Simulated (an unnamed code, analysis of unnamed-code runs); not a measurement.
# Migration in CsCaF3 (Pm-3m): Na_i hop between interstitial places, charge 0

Wanted: path and barrier of a jump of Na in CsCaF3 (Pm-3m) at charge 0. The case: Na_i hop between interstitial places, in a cell of 40 host atoms with 1 Na put in.

Main program and level: unnamed code; plane-wave PAW DFT, PBEsol; nudged elastic band between two relaxed defect structures.

This is a report of a sequence of runs, with most program output left out.

### 1. Starting point

The cell holds 41 atoms: 8 Cs, 8 Ca, 24 F and 1 Na. Its edges and angles: a = 8.987 Å, b = 8.987 Å, c = 8.987 Å, α = 90.0°, β = 90.0°, γ = 90.0°. It derives from CsCaF3 (space group Pm-3m). Nearest the centre at fractional (1.000, 0.125, 0.125): Cs1 at 1.59 Å, F3 at 1.59 Å, Na41 at 1.59 Å, Ca2 at 2.75 Å, F5 at 2.75 Å, F4 at 2.75 Å, Ca22 at 2.75 Å, F25 at 2.75 Å.

The cell's shortest repeat is 9.0 Å.

### 2. Relaxation of the start point, charge 0

The ends come first: from an unrelaxed start the top is counted from too high an energy, and the barrier comes out too low. Small random displacements break the symmetry of the ideal sites, so that the defect can distort if it gains by it. The cell holds an odd number of electrons, so the run is spin-polarised with the moment held at 1 μB.

Contents of q0_M1.start/input.yaml:

```yaml
crystal:
  lattice:
    - [8.98746522, 0.0, 0.0]
    - [0.0, 8.98746522, 0.0]
    - [0.0, 0.0, 8.98746522]
  atoms:
    - { symbol: Cs, position: [0.0, 0.0, 0.0] }
    - { symbol: Ca, position: [0.25, 0.25, 0.25] }
    - { symbol: F, position: [0.0, 0.25, 0.25] }
    - { symbol: F, position: [0.25, 0.0, 0.25] }
    - { symbol: F, position: [0.25, 0.25, 0.0] }
    - { symbol: Cs, position: [0.0, 0.0, 0.5] }
    - { symbol: Ca, position: [0.25, 0.25, 0.75] }
    - { symbol: F, position: [0.0, 0.25, 0.75] }
[... 29 atom lines left out ...]
    - { symbol: F, position: [0.5, 0.75, 0.75] }
    - { symbol: F, position: [0.75, 0.5, 0.75] }
    - { symbol: F, position: [0.75, 0.75, 0.5] }
    - { symbol: Na, position: [0.0, 0.0, 0.25] }
basis:
  ecutwfc: 420
  xc_grid: 2
hamiltonian:
  xc: pbesol
kpoints:
  mp_grid: { grid: [1, 1, 1] }
magnetization:
  spin_polarized: true
  initial_magnetization: 1
  spin_locking: { lock_magnetization: hard }
scf:
  occupations: { method: fixed }
  max_iter: 80
output:
  forces: true
relax:
  f_tol: 0.02
  max_steps: 70
  random_displacement: { amplitude: 0.03, seed: 7483 }
```

Command:

```bash
dft run input.yaml --threads 4 --pin off --max-ram 7536MiB --backend cpu --events-out ev --progress --plain --runs-dir out
```

It took 37 s on 4 threads of Arm Neoverse V1, shared host; peak memory 1.1 GiB.

Step by step:

```
step  energy less that of the first step (eV)  largest force component (eV/Å)
   1                                   0.0000                          5.7930
   2                                  -1.8112                          2.5870
   3                                  -2.5379                          0.5990
   4                                  -2.6154                          0.1158
   5                                  -2.6239                          0.0316
   6                                  -2.6242                          0.0012
```

The atoms that moved most (Å, from the sites as typed, ahead of the random displacement, the mean shift of all atoms taken out):

```
atom      dx      dy      dz  length
 Cs1   0.001  -0.004  -0.491   0.491
 Cs6   0.001  -0.004   0.490   0.490
 F13   0.000   0.092   0.000   0.092
  F4  -0.088   0.002   0.001   0.088
 F24   0.085   0.002   0.001   0.085
  F3   0.000  -0.081   0.002   0.081
Ca17   0.040  -0.041   0.000   0.057
Ca37  -0.039  -0.040   0.000   0.056
```

Neighbours of Na41 at the end:

```
atom  distance (Å)
  F3         2.160
 F24         2.160
  F4         2.161
 F13         2.161
 Cs1         2.737
 Cs6         2.738
Ca22         3.219
 Ca2         3.220
Ca32         3.225
Ca12         3.226
```

This step gave:

| Property | Result |
| --- | --- |
| free energy | -79791.3088 eV |
| total moment | 1 μB |
| integral of the absolute spin density | 1.054 μB |
| spin contamination | 4.27e-4 |
| largest move from the ideal geometry of this structure, a common shift of the far atoms taken out | 0.4917 Å |

The relaxation gained 2.624 eV and ended with a largest force component of 0.0012 eV/Å.

### 3. Relaxation of the end point, charge 0

The end point is relaxed in the same cell and settings, so that the two energies compare.

Contents of q0_M1.end/input.yaml:

```yaml
crystal:
  lattice:
    - [8.98746522, 0.0, 0.0]
    - [0.0, 8.98746522, 0.0]
    - [0.0, 0.0, 8.98746522]
  atoms:
    - { symbol: Cs, position: [0.0, 0.0, 0.0] }
    - { symbol: Ca, position: [0.25, 0.25, 0.25] }
    - { symbol: F, position: [0.0, 0.25, 0.25] }
    - { symbol: F, position: [0.25, 0.0, 0.25] }
    - { symbol: F, position: [0.25, 0.25, 0.0] }
    - { symbol: Cs, position: [0.0, 0.0, 0.5] }
[... 1 atom line left out ...]
    - { symbol: F, position: [0.0, 0.25, 0.75] }
[... 2 atom lines left out ...]
    - { symbol: Cs, position: [0.0, 0.5, 0.0] }
[... 10 atom lines left out ...]
    - { symbol: Ca, position: [0.75, 0.25, 0.25] }
[... 1 atom line left out ...]
    - { symbol: F, position: [0.75, 0.0, 0.25] }
    - { symbol: F, position: [0.75, 0.25, 0.0] }
[... 15 atom lines left out ...]
    - { symbol: Na, position: [0.0, 0.25, 0.0] }
basis:
  ecutwfc: 420
  xc_grid: 2
hamiltonian:
  xc: pbesol
kpoints:
  mp_grid: { grid: [1, 1, 1] }
magnetization:
  spin_polarized: true
  initial_magnetization: 1
  spin_locking: { lock_magnetization: hard }
scf:
  occupations: { method: fixed }
  max_iter: 80
output:
  forces: true
relax:
  f_tol: 0.02
  max_steps: 70
  random_displacement: { amplitude: 0.03, seed: 7483 }
```

Run time: 37 s. Hardware: 4 threads; peak memory 1.1 GiB.

Step by step:

```
step  energy less that of the first step (eV)  largest force component (eV/Å)
   1                                   0.0000                          6.8898
   2                                  -1.8668                          3.1137
   3                                  -2.7149                          0.9225
   4                                  -2.8394                          0.1718
   5                                  -2.8498                          0.0071
   6                                  -2.8498                          0.0070
```

The atoms that moved most (Å, from the sites as typed, ahead of the random displacement, the mean shift of all atoms taken out):

```
atom      dx      dy      dz  length
 Cs1   0.003  -0.491  -0.007   0.491
Cs11   0.002   0.491  -0.003   0.491
  F8  -0.001  -0.003   0.090   0.090
  F5  -0.089  -0.005   0.002   0.089
 F25   0.081   0.006   0.002   0.082
  F3  -0.001   0.001  -0.079   0.079
Ca17   0.040  -0.001  -0.042   0.058
Ca37  -0.039   0.000  -0.041   0.057
```

Neighbours of Na41 at the end:

```
atom  distance (Å)
 F25         2.161
  F3         2.161
  F5         2.162
  F8         2.163
Cs11         2.738
 Cs1         2.738
Ca22         3.217
 Ca2         3.222
Ca27         3.224
 Ca7         3.229
```

Numbers from this step:

| Quantity | Value |
| --- | --- |
| free energy | -79791.3085 eV |
| total moment | 1 μB |
| integral of the absolute spin density | 1.054 μB |
| spin contamination | 4.28e-4 |
| largest move from the ideal geometry of this structure, a common shift of the far atoms taken out | 0.4916 Å |

The relaxation gained 2.850 eV and ended with a largest force component of 0.0070 eV/Å. The end lies within 1 meV of the start.

### 4. Nudged elastic band, charge 0

5 movable images are laid between the ends on a pair-potential path, which keeps atoms from colliding in the first guess. Each image feels the true force across the path and a spring force along it. The highest image is set to climb to the top of the path.

This step: plane-wave PAW DFT, PBEsol; nudged elastic band between two relaxed defect structures.

Contents of q0_M1.neb/input.yaml:

```yaml
crystal:
  lattice:
    - [8.98746522, 0.0, 0.0]
    - [0.0, 8.98746522, 0.0]
    - [0.0, 0.0, 8.98746522]
  atoms:
    - { symbol: Cs, position: [3.121e-05, -0.0004804, -0.05438217] }
    - { symbol: Ca, position: [0.25342831, 0.25364619, 0.25031778] }
    - { symbol: F, position: [-0.00014161, 0.24093005, 0.25053712] }
    - { symbol: F, position: [0.24013114, 0.00013818, 0.25044287] }
    - { symbol: F, position: [0.24588466, 0.24590329, 1.29e-06] }
    - { symbol: Cs, position: [2.717e-05, -0.00045354, 0.55477402] }
    - { symbol: Ca, position: [0.25427806, 0.25417246, 0.75031795] }
    - { symbol: F, position: [-4.736e-05, 0.25361096, 0.75021612] }
    - { symbol: F, position: [0.25396598, -0.00019839, 0.75021621] }
    - { symbol: F, position: [0.24618171, 0.24611782, 0.50064112] }
    - { symbol: Cs, position: [-0.00010438, 0.4998336, -0.00015211] }
    - { symbol: Ca, position: [0.25334497, 0.74660627, 0.25029196] }
    - { symbol: F, position: [-0.00014894, 0.76016299, 0.2502533] }
    - { symbol: F, position: [0.24769513, 0.50012227, 0.25022898] }
    - { symbol: F, position: [0.24600537, 0.75393104, -5.644e-05] }
    - { symbol: Cs, position: [-0.00010748, 0.49983991, 0.50074228] }
    - { symbol: Ca, position: [0.25432854, 0.74544525, 0.75028182] }
    - { symbol: F, position: [-5.231e-05, 0.74566297, 0.75025586] }
    - { symbol: F, position: [0.2532146, 0.49981877, 0.75039357] }
    - { symbol: F, position: [0.24595836, 0.75377121, 0.50062899] }
    - { symbol: Cs, position: [0.49992883, -8.47e-06, -0.00015218] }
    - { symbol: Ca, position: [0.74628691, 0.25367109, 0.25031117] }
    - { symbol: F, position: [0.49986071, 0.24795548, 0.25021055] }
    - { symbol: F, position: [0.75936207, 0.00013863, 0.25036421] }
    - { symbol: F, position: [0.75394032, 0.24599296, 2.23e-06] }
    - { symbol: Cs, position: [0.49993177, -2.039e-05, 0.50073631] }
    - { symbol: Ca, position: [0.74561752, 0.25415995, 0.75031008] }
    - { symbol: F, position: [0.49994717, 0.25303694, 0.75047041] }
    - { symbol: F, position: [0.74603353, -0.00019594, 0.7502407] }
    - { symbol: F, position: [0.75367161, 0.24609606, 0.50062773] }
    - { symbol: Cs, position: [0.49991446, 0.49997235, -8.335e-05] }
    - { symbol: Ca, position: [0.74636143, 0.74658904, 0.2502867] }
    - { symbol: F, position: [0.49985461, 0.75234149, 0.25030684] }
    - { symbol: F, position: [0.75201491, 0.50012591, 0.25026085] }
    - { symbol: F, position: [0.75380764, 0.75385818, -5.524e-05] }
    - { symbol: Cs, position: [0.49990461, 0.49994315, 0.500689] }
    - { symbol: Ca, position: [0.7455579, 0.74546133, 0.75027694] }
    - { symbol: F, position: [0.49994146, 0.74656189, 0.75023567] }
    - { symbol: F, position: [0.74672667, 0.4998201, 0.75032173] }
    - { symbol: F, position: [0.75384788, 0.75379326, 0.50061882] }
    - { symbol: Na, position: [-0.00027896, 0.00063085, 0.25018128] }
basis:
  ecutwfc: 420
  xc_grid: 2
hamiltonian:
  xc: pbesol
kpoints:
  mp_grid: { grid: [1, 1, 1] }
magnetization:
  spin_polarized: true
  initial_magnetization: 1
  spin_locking: { lock_magnetization: hard }
scf:
  occupations: { method: fixed }
  max_iter: 80
output:
  forces: true
neb:
  images: 5
  f_tol: 0.05
  climbing: true
  initial_path: idpp
  max_iterations: 45
  order_check: false
  final_atoms:
    - { symbol: Cs, position: [0.00025578, -0.05494195, -0.0001208] }
    - { symbol: Ca, position: [0.25342617, 0.24970075, 0.25430806] }
    - { symbol: F, position: [-0.00018953, 0.24987582, 0.24177164] }
    - { symbol: F, position: [0.24651791, -0.00064849, 0.2472402] }
    - { symbol: F, position: [0.23998723, 0.24909958, 0.00080746] }
[... 2 atom lines left out ...]
    - { symbol: F, position: [-0.00016037, 0.24942578, 0.76063454] }
[... 2 atom lines left out ...]
    - { symbol: Cs, position: [0.00012436, 0.55436065, 0.0003067] }
[... 1 atom line left out ...]
    - { symbol: F, position: [-1.973e-05, 0.74976413, 0.2539074] }
[... 8 atom lines left out ...]
    - { symbol: Ca, position: [0.74618071, 0.24976773, 0.25436775] }
[... 1 atom line left out ...]
    - { symbol: F, position: [0.75343288, -0.0005393, 0.24706652] }
    - { symbol: F, position: [0.75897319, 0.25033157, 0.00078208] }
[... 15 atom lines left out ...]
    - { symbol: Na, position: [-0.00061725, 0.24971226, 0.0013226] }
```

Wall time 9.5 min (4 threads); peak memory 3.7 GiB; 26 min of CPU time.

Images along the path:

```
image  path (Å)  energy (eV)     Na41: x, y, z (Å)
    0     0.000       0.0000  -0.003, 0.006, 2.248
    1     0.853       0.0665  -0.032, 0.304, 2.051
    2     1.705       0.3387  -0.049, 0.739, 1.658
    3     2.558       0.4486  -0.024, 1.221, 1.228
    4     3.411       0.3392  -0.050, 1.653, 0.746
    5     4.265       0.0667  -0.033, 2.045, 0.310
    6     5.119       0.0003  -0.006, 2.244, 0.012
```

Read from the output:

```
free energy                           : -79790.8602 eV
total moment                          : 1 μB
integral of the absolute spin density : 1.057 μB
spin contamination                    : 4.66e-4
barrier forward                       : 0.4486 eV
barrier backward                      : 0.4483 eV
end less start                        : 2.80e-4 eV
hop length                            : 3.164 Å
```

Track of the atom that was set to move:

```
image   x (Å)  y (Å)  z (Å)  nearest neighbour  distance (Å)
    0  -0.003  0.006  2.248                  F          2.16
    1  -0.032  0.304  2.051                  F         2.131
    2  -0.049  0.739  1.658                  F         2.062
    3  -0.024  1.221  1.228                  F         2.017
    4   -0.05  1.653  0.746                  F         2.062
    5  -0.033  2.045   0.31                  F         2.132
    6  -0.006  2.244  0.012                  F         2.161
```

The band met its tolerance of 0.05 eV/Å after 9 iterations, with image 3 on top (the start counts as 0). Na41, which moves farthest between the ends, has 4 F at 2.16 Å nearest at the start and 5 F at 2.02 to 2.31 Å at the top.

[end of part 1 of 2]

[Logs are printed without paths, hosts, clocks, repeated set-up lines and the standing remarks that a program may print on its own settings, such as how far it seeks lower states.]

[Hosts, paths, dates, database ids (printed as entryN), source tags and the programs' standing remarks are cut or masked in the printed files.]
